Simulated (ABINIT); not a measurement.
# BN (P6_3/mmc): one start, several treatments of the self-energy

How much does the gap of BN (P6_3/mmc) depend on the approximation to the self-energy?

Calculated with ABINIT 10.8.3; PBE and many-body steps on it, plane waves.

**Experimental background.**

- Gap 5.98 eV: direct gap suggested from cathodoluminescence and absorption; cathodoluminescence and optical absorption; bulk crystal (high-quality single crystal, earlier work) (quoted in “Near band gap photoluminescence properties of hexagonal boron nitride”, 2008, arxiv:0804.2760).

## (1) Starting point

It takes space group P6_3/mmc (No. 194, hexagonal). Conventional cell: a = 2.504 Å, b = 2.504 Å, c = 6.661 Å, α = 90.00°, β = 90.00°, γ = 120.00°. Nearest to B lie 3 N at 1.45 Å. N has 3 B at 1.45 Å nearest. Farther neighbours and most contacts between anions are not listed.

The cell and positions come from the Crystallography Open Database and are kept as given unless a step says otherwise.

## (2) Empty states on the mesh, 6×6×4 mesh, 123 bands

This step: ABINIT 10.8.3; DFT, PBE, plane waves, norm-conserving pseudopotentials.

The sums over transitions need many empty states on a uniform mesh; this step solves for them.

The input, run.abi:

```
acell 3*1.0 Angstrom
rprim 
  2.503989999987 0.000000000003 0.000000000000
  -1.251994999996 2.168518950810 0.000000000000
  0.000000000000 0.000000000000 6.661200000000
ntypat 2
znucl 5 7
natom 4
typat 1 1 2 2
xred 
  0.333333333333 0.666666666667 0.250000000000
  0.666666666667 0.333333333333 0.750000000000
  0.333333333333 0.666666666667 0.750000000000
  0.666666666667 0.333333333333 0.250000000000
pp_dirpath "pseudos"
pseudos "B.upf, N.upf"
ecut 36
ngkpt 6 6 4
nshiftk 1
shiftk 0 0 0
kptopt 1
chksymbreak 0
irdden 1
istwfk *1
nband 123
prtvol 0
optdriver 6
gwr_task "HDIAGO"
paral_kgb 0
occopt 1
indata_prefix "in"
outdata_prefix "out"
tmpdata_prefix "tmp"
```

On the command line:

```
$ OMP_NUM_THREADS=1 mpirun -n 8 abinit run.abi > log
```

The log of the run:

```text
.Version 10.8.3 of ABINIT. v10.8.2 released Aug 2026.

 Symmetries : space group P6_3/m m c (#194); Bravais hP (primitive hexag.)
[... echo of the input left out ...]
== DATASET  1 ==================================================================
-   mpi_nproc: 8, omp_nthreads: 1 (-1 if OMP is not activated)

--- !DatasetInfo
iteration_state: {dtset: 1, }
dimensions: {natom: 4, nkpt: 21, mband: 123, nsppol: 1, nspinor: 1, nspden: 1, mpw: 2542, }
cutoff_energies: {ecut:  36.0, pawecutdg:  -1.0, }
[...]
Indirect band gap semiconductor
 Fundamental gap:     4.314 (eV)
   VBM:     2.782 (eV) at k: [ 3.3333E-01,  3.3333E-01,  5.0000E-01]
   CBM:     7.096 (eV) at k: [ 5.0000E-01,  0.0000E+00,  0.0000E+00]
 Direct gap:         4.670 (eV) at k: [ 3.3333E-01,  3.3333E-01,  5.0000E-01]

== END DATASET(S) ==============================================================
================================================================================

 -outvars: echo values of variables after computation  --------
           etotal      0.0000000000E+00
            nband         123
             nkpt          21
          spgroup         194
 [... the other variables as echoed above ...]

 Calculation completed.
```

Elapsed: 39 s, on 8 MPI ranks of Arm Neoverse V1, shared host; peak memory 3.2 GiB; 5.2 min of CPU time.

This step gave:

- gap: 4.314 eV
- k of the valence top: 0.3333, 0.3333, 0.5
- k of the conduction bottom: 0.5, 0, 0
- least direct gap: 4.670 eV
- k points computed: 21
- lowest point of the top converged band, above the valence top: 107.8822 eV

On this mesh the gap is 4.314 eV.

The density comes from a self-consistent run that is not shown.

## (3) Screening, 6×6×4 mesh, 115 bands, screening to 190.5 eV

The RPA dielectric matrix is built and inverted for each q.

This step: RPA screening on PBE, plane waves, norm-conserving pseudopotentials.

run.abi, as its differences from that of step 2:

```diff
@@ -22,10 +22,11 @@
 chksymbreak 0
-irdden 1
 istwfk *1
-nband 123
-prtvol 0
-optdriver 6
-gwr_task "HDIAGO"
-paral_kgb 0
 occopt 1
+irdwfk 1
+optdriver 3
+nband 115
+ecuteps 7
+inclvkb 2
+awtr 1
+symchi 1
 indata_prefix "in"
```

The log of the run:

```text
.Version 10.8.3 of ABINIT. v10.8.2 released Aug 2026.

 Symmetries : space group P6_3/m m c (#194); Bravais hP (primitive hexag.)
[... echo of the input left out ...]
== DATASET  1 ==================================================================
-   mpi_nproc: 8, omp_nthreads: 1 (-1 if OMP is not activated)

--- !DatasetInfo
iteration_state: {dtset: 1, }
dimensions: {natom: 4, nkpt: 21, mband: 115, nsppol: 1, nspinor: 1, nspden: 1, mpw: 2542, }
cutoff_energies: {ecut:  36.0, pawecutdg:  -1.0, }
electrons: {nelect:   1.60000000E+01, charge:   0.00000000E+00, occopt:   1.00000000E+00, tsmear:   1.00000000E-02, }

 SCREENING: Calculation of the susceptibility and dielectric matrices

 Based on a program developped by R.W. Godby, V. Olevano, G. Onida, and L. Reining.
 Incorporated in ABINIT by V. Olevano, G.-M. Rignanese, and M. Torrent.
.Using double precision arithmetic ; gwpc =  8

[... cell and pseudopotentials left out ...]
--------------------------------------------------------------------------------

 ==== K-mesh for the wavefunctions ====
 Number of points in the irreducible wedge :    21
[... list of points left out ...]
 Together with 24 symmetry operations and time-reversal symmetry
 yields   144 points in the full Brillouin Zone.

 ==== Q-mesh for the screening function ====
 Number of points in the irreducible wedge :    21
[... list of points left out ...]
 Together with 24 symmetry operations and time-reversal symmetry
 yields   144 points in the full Brillouin Zone.

 setmesh: FFT mesh size selected  =    15x   15x   50
          total number of points  =        11250

 vcoul_init : cutoff-mode = AUXILIARY_FUNCTION
 q-points for optical limit:   1
     1)      0.000010    0.000020    0.000030

- screening: taking advantage of time-reversal symmetry
- Maximum band index for partially occupied states nbvw = 8
- Remaining bands to be divided among processors   nbcw = 107
- Number of bands treated by each node ~13

 Number of electrons calculated from density =   16.0000; Expected =   16.0000
 average of density, n =  0.065550
 r_s =    1.5386
 omega_plasma =   24.6969 [eV]

 calculating chi0 at frequencies [eV] :
  1    0.000000E+00    0.000000E+00
  2    0.000000E+00    2.469694E+01

--------------------------------------------------------------------------------
  q-point number  1        q = ( 0.000000, 0.000000, 0.000000) [r.l.u.]
--------------------------------------------------------------------------------
[... chi0 elements left out ...]
 For q-point:  0.000010 0.000020 0.000030
  dielectric constant =   4.2250
  dielectric constant without local fields =   4.5496

  Average fulfillment of the sum rule on Im[epsilon] for q-point    1 :     86.86  [%]
[... wings left out ...]
  q-point number  2        q = ( 0.166667, 0.000000, 0.000000) [r.l.u.]
--------------------------------------------------------------------------------
[... chi0 elements left out ...]
  Average fulfillment of the sum rule on Im[epsilon] for q-point    2 :     91.97  [%]

 [... 19 further q-points ...]
```

It took 50 s on 8 MPI ranks; peak memory 1.4 GiB; 6.6 min of CPU time.

This step gave:

```
ε∞ with local fields, on this mesh, along the program's q direction : 4.225
the same without local fields                                       : 4.550
plasma frequency                                                    : 24.70 eV
plane waves in the screening matrix                                 : 213
```

Local fields lower ε∞ by 7 %. On a Γ-centred mesh this coarse the value itself is usually too large, while a short band sum pulls it down.

## (4) G0W0, Godby-Needs plasmon pole

The self-energy is evaluated for the states that the input lists, and the levels follow from it, in one-shot runs by the linearised quasiparticle equation.

This step: G0W0 on PBE, plane waves, norm-conserving pseudopotentials.

run.abi, as its differences from that of step 3:

```diff
@@ -25,8 +25,19 @@
 irdwfk 1
-optdriver 3
+optdriver 4
 nband 115
+gwcalctyp 0
+ecutsigx 36
+symsigma 1
+nkptgw 3
+kptgw 
+  0.3333333333 0.3333333333 0.5000000000
+  0.5000000000 0.0000000000 0.0000000000
+  0.0000000000 0.0000000000 0.0000000000
+bdgw 
+  7 10
+  7 10
+  7 10
 ecuteps 7
-inclvkb 2
-awtr 1
-symchi 1
+irdscr 1
+ppmodel 1
 indata_prefix "in"
```

The log of the run:

```text
.Version 10.8.3 of ABINIT. v10.8.2 released Aug 2026.

 Symmetries : space group P6_3/m m c (#194); Bravais hP (primitive hexag.)
[... echo of the input left out ...]
== DATASET  1 ==================================================================
-   mpi_nproc: 8, omp_nthreads: 1 (-1 if OMP is not activated)

--- !DatasetInfo
iteration_state: {dtset: 1, }
dimensions: {natom: 4, nkpt: 21, mband: 115, nsppol: 1, nspinor: 1, nspden: 1, mpw: 2542, }
cutoff_energies: {ecut:  36.0, pawecutdg:  -1.0, }
electrons: {nelect:   1.60000000E+01, charge:   0.00000000E+00, occopt:   1.00000000E+00, tsmear:   1.00000000E-02, }

 SIGMA: Calculation of the GW corrections

 Based on a program developped by R.W. Godby, V. Olevano, G. Onida, and L. Reining.
 Incorporated in ABINIT by V. Olevano, G.-M. Rignanese, and M. Torrent.
.Using double precision arithmetic ; gwpc =  8

[... cell and pseudopotentials left out ...]
--------------------------------------------------------------------------------

 ==== K-mesh for the wavefunctions ====
 Number of points in the irreducible wedge :    21
[... list of points left out ...]
 Together with 24 symmetry operations and time-reversal symmetry
 yields   144 points in the full Brillouin Zone.

 ==== Q-mesh for screening function ====
 Number of points in the irreducible wedge :    21
[... list of points left out ...]
 Together with 24 symmetry operations and time-reversal symmetry
 yields   144 points in the full Brillouin Zone.

 vcoul_init : cutoff-mode = AUXILIARY_FUNCTION
 q-points for optical limit:   1
     1)      0.000010    0.000020    0.000030
 setmesh: FFT mesh size selected  =    24x   24x   72
          total number of points  =        41472

 Number of electrons calculated from density =   16.0000; Expected =   16.0000
 average of density, n =  0.065550
 r_s =    1.5386
 omega_plasma =   24.6969 [eV]

 === KS Band Gaps ===
  >>>> For spin  1
   Minimum direct gap =   4.6696 [eV], located at k-point      :   0.3333  0.3333  0.5000
   Fundamental gap    =   4.3142 [eV], Top of valence bands at :   0.3333  0.3333  0.5000
                                       Bottom of conduction at :   0.5000  0.0000  0.0000
 SIGMA fundamental parameters:
 PLASMON POLE MODEL  1
 number of plane-waves for SigmaX                 2481
 number of plane-waves for SigmaC and W            213
 number of plane-waves for wavefunctions          2481
 number of bands                                   115
 number of independent spin polarizations            1
 number of spinorial components                      1
 number of k-points in IBZ                          21
 number of q-points in IBZ                          21
 number of symmetry operations                      24
 number of k-points in BZ                          144
 number of q-points in BZ                          144
 number of frequencies for dSigma/dE                 9
 frequency step for dSigma/dE [eV]                0.25
 number of omega for Sigma on real axis              0
 max omega for Sigma on real axis  [eV]           0.00
 zcut for avoiding poles [eV]                     0.10

 EPSILON^-1 parameters (SCR file):
 dimension of the eps^-1 matrix on file            213
 dimension of the eps^-1 matrix used               213
 number of plane-waves for wavefunctions          2481
 number of bands                                   115
 number of q-points in IBZ                          21
 number of frequencies                               2
 number of real frequencies                          1
 number of imag frequencies                          1

 matrix elements of self-energy operator (all in [eV])

 Perturbative Calculation

--- !SelfEnergy_ee
iteration_state: {dtset: 1, }
kpoint     : [   0.333,    0.333,    0.500, ]
spin       : 1
KS_gap     :    4.670
QP_gap     :    6.242
Delta_QP_KS:    1.573
data: !SigmaeeData |
     Band     E0 <VxcDFT>   SigX SigC(E0)      Z dSigC/dE  Sig(E)    E-E0       E
        7   2.782 -16.630 -19.896   2.406   0.805  -0.242 -17.322  -0.691   2.090
        8   2.782 -16.630 -19.896   2.406   0.805  -0.242 -17.322  -0.691   2.090
        9   7.451 -10.920  -5.627  -4.234   0.832  -0.201 -10.039   0.881   8.333
       10   7.451 -10.920  -5.627  -4.234   0.832  -0.201 -10.039   0.881   8.333

--- !SelfEnergy_ee
iteration_state: {dtset: 1, }
kpoint     : [   0.500,    0.000,    0.000, ]
spin       : 1
KS_gap     :    4.750
QP_gap     :    6.271
Delta_QP_KS:    1.521
data: !SigmaeeData |
     Band     E0 <VxcDFT>   SigX SigC(E0)      Z dSigC/dE  Sig(E)    E-E0       E
        7   1.355 -14.859 -18.586   2.532   0.805  -0.242 -15.821  -0.963   0.392
        8   2.345 -16.389 -19.872   2.537   0.803  -0.245 -17.149  -0.759   1.586
[...]
--- !SelfEnergy_ee
iteration_state: {dtset: 1, }
kpoint     : [   0.000,    0.000,    0.000, ]
spin       : 1
KS_gap     :    6.581
QP_gap     :    7.832
Delta_QP_KS:    1.251
data: !SigmaeeData |
     Band     E0 <VxcDFT>   SigX SigC(E0)      Z dSigC/dE  Sig(E)    E-E0       E
[...]
8   1.476 -18.428 -22.714   3.144   0.812  -0.232 -19.355  -0.926   0.549
        9   8.056  -8.607  -4.485  -3.743   0.854  -0.171  -8.283   0.325   8.381
       10  13.045 -13.671  -7.109  -4.862   0.803  -0.245 -12.306   1.365  14.410

== END DATASET(S) ==============================================================
================================================================================

 -outvars: echo values of variables after computation  --------
           etotal      0.0000000000E+00
            nband         115
             nkpt          21
          spgroup         194
 [... the other variables as echoed above ...]

 Calculation completed.
```

Run time: 15 s. Hardware: 8 MPI ranks; peak memory 1.6 GiB; 1.9 min of CPU time.

This step gave:

```
G0W0 gap on the points computed              : 5.767 eV
starting gap on the mesh                     : 4.314 eV
k of the valence top                         : 0.3333, 0.3333, 0.5
k of the conduction bottom                   : 0.5, 0, 0
Z at the valence top                         : 0.805
Z at the conduction bottom                   : 0.84
least direct G0W0 gap on the computed points : 6.243 eV
```

The gap on the mesh goes from 4.31 eV to 5.77 eV, a correction of +1.45 eV.

## (5) G0W0, Hybertsen-Louie plasmon pole

run.abi, as its differences from that of step 4:

```diff
@@ -41,3 +41,3 @@
 irdscr 1
-ppmodel 1
+ppmodel 2
 indata_prefix "in"
```

The log of the run:

```text
.Version 10.8.3 of ABINIT. v10.8.2 released Aug 2026.

 Symmetries : space group P6_3/m m c (#194); Bravais hP (primitive hexag.)
[... echo of the input left out ...]
== DATASET  1 ==================================================================
-   mpi_nproc: 8, omp_nthreads: 1 (-1 if OMP is not activated)

--- !DatasetInfo
iteration_state: {dtset: 1, }
dimensions: {natom: 4, nkpt: 21, mband: 115, nsppol: 1, nspinor: 1, nspden: 1, mpw: 2542, }
cutoff_energies: {ecut:  36.0, pawecutdg:  -1.0, }
electrons: {nelect:   1.60000000E+01, charge:   0.00000000E+00, occopt:   1.00000000E+00, tsmear:   1.00000000E-02, }

 SIGMA: Calculation of the GW corrections

 Based on a program developped by R.W. Godby, V. Olevano, G. Onida, and L. Reining.
 Incorporated in ABINIT by V. Olevano, G.-M. Rignanese, and M. Torrent.
.Using double precision arithmetic ; gwpc =  8

[... cell and pseudopotentials left out ...]
--------------------------------------------------------------------------------

 ==== K-mesh for the wavefunctions ====
 Number of points in the irreducible wedge :    21
[... list of points left out ...]
 Together with 24 symmetry operations and time-reversal symmetry
 yields   144 points in the full Brillouin Zone.

 ==== Q-mesh for screening function ====
 Number of points in the irreducible wedge :    21
[... list of points left out ...]
 Together with 24 symmetry operations and time-reversal symmetry
 yields   144 points in the full Brillouin Zone.

 vcoul_init : cutoff-mode = AUXILIARY_FUNCTION
 q-points for optical limit:   1
     1)      0.000010    0.000020    0.000030
 setmesh: FFT mesh size selected  =    24x   24x   72
          total number of points  =        41472

 Number of electrons calculated from density =   16.0000; Expected =   16.0000
[...]
number of plane-waves for wavefunctions          2481
 number of bands                                   115
 number of q-points in IBZ                          21
 number of frequencies                               2
 number of real frequencies                          1
 number of imag frequencies                          1

 matrix elements of self-energy operator (all in [eV])

 Perturbative Calculation

--- !SelfEnergy_ee
iteration_state: {dtset: 1, }
kpoint     : [   0.333,    0.333,    0.500, ]
spin       : 1
KS_gap     :    4.670
QP_gap     :    6.512
Delta_QP_KS:    1.842
data: !SigmaeeData |
     Band     E0 <VxcDFT>   SigX SigC(E0)      Z dSigC/dE  Sig(E)    E-E0       E
        7   2.782 -16.630 -19.896   1.965   0.841  -0.189 -17.724  -1.094   1.688
        8   2.782 -16.630 -19.896   1.965   0.841  -0.189 -17.724  -1.094   1.688
        9   7.451 -10.920  -5.627  -4.425   0.862  -0.160 -10.172   0.748   8.200
[...]
--- !SelfEnergy_ee
iteration_state: {dtset: 1, }
kpoint     : [   0.500,    0.000,    0.000, ]
spin       : 1
KS_gap     :    4.750
QP_gap     :    6.530
Delta_QP_KS:    1.779
data: !SigmaeeData |
     Band     E0 <VxcDFT>   SigX SigC(E0)      Z dSigC/dE  Sig(E)    E-E0       E
[...]
--- !SelfEnergy_ee
iteration_state: {dtset: 1, }
kpoint     : [   0.000,    0.000,    0.000, ]
spin       : 1
KS_gap     :    6.581
QP_gap     :    7.961
Delta_QP_KS:    1.380
data: !SigmaeeData |
     Band     E0 <VxcDFT>   SigX SigC(E0)      Z dSigC/dE  Sig(E)    E-E0       E
[...]
9   8.056  -8.607  -4.485  -3.992   0.879  -0.138  -8.493   0.115   8.171
       10  13.045 -13.671  -7.109  -4.954   0.840  -0.190 -12.320   1.351  14.396

== END DATASET(S) ==============================================================
================================================================================

 -outvars: echo values of variables after computation  --------
           etotal      0.0000000000E+00
            nband         115
             nkpt          21
          spgroup         194
 [... the other variables as echoed above ...]

 Calculation completed.
```

The job ended after 14 s (8 MPI ranks; peak memory 1.5 GiB; 1.9 min of CPU time).

This step gave:

- G0W0 gap on the points computed: 6.017 eV
- starting gap on the mesh: 4.314 eV
- k of the valence top: 0.3333, 0.3333, 0.5
- k of the conduction bottom: 0.5, 0, 0
- Z at the valence top: 0.841
- Z at the conduction bottom: 0.867
- least direct G0W0 gap on the computed points: 6.512 eV

Against G0W0 in ABINIT (6×6×4 mesh, 115 bands, screening to 190.5 eV, Godby-Needs plasmon pole), the gap moves by +0.250 eV.

(Continued in part 2 of 2.)

[Paths, hosts, dates, memory and timing lines, banners, echoed tables and standing remarks are left out of the program output.]

[Logs are printed without paths, hosts, clocks, repeated set-up lines and the standing remarks that a program may print on its own settings, such as how far it seeks lower states.]

[Runs of the session that timed out or met a known fault of the program may be left out.]

[Hosts, paths, dates, database ids (printed as entryN), source tags and the programs' standing remarks are cut or masked in the printed files.]

[G0W0 gaps are taken among the corrected bands and points alone; a level outside them can change the order at an edge.]

[Where the unnamed code stands beside ABINIT at settings called matched, ABINIT's density can come from a denser mesh and the files from another edition; pairs whose starting gaps differed by over 0.03 eV were left out, so agreement reads better than it is.]
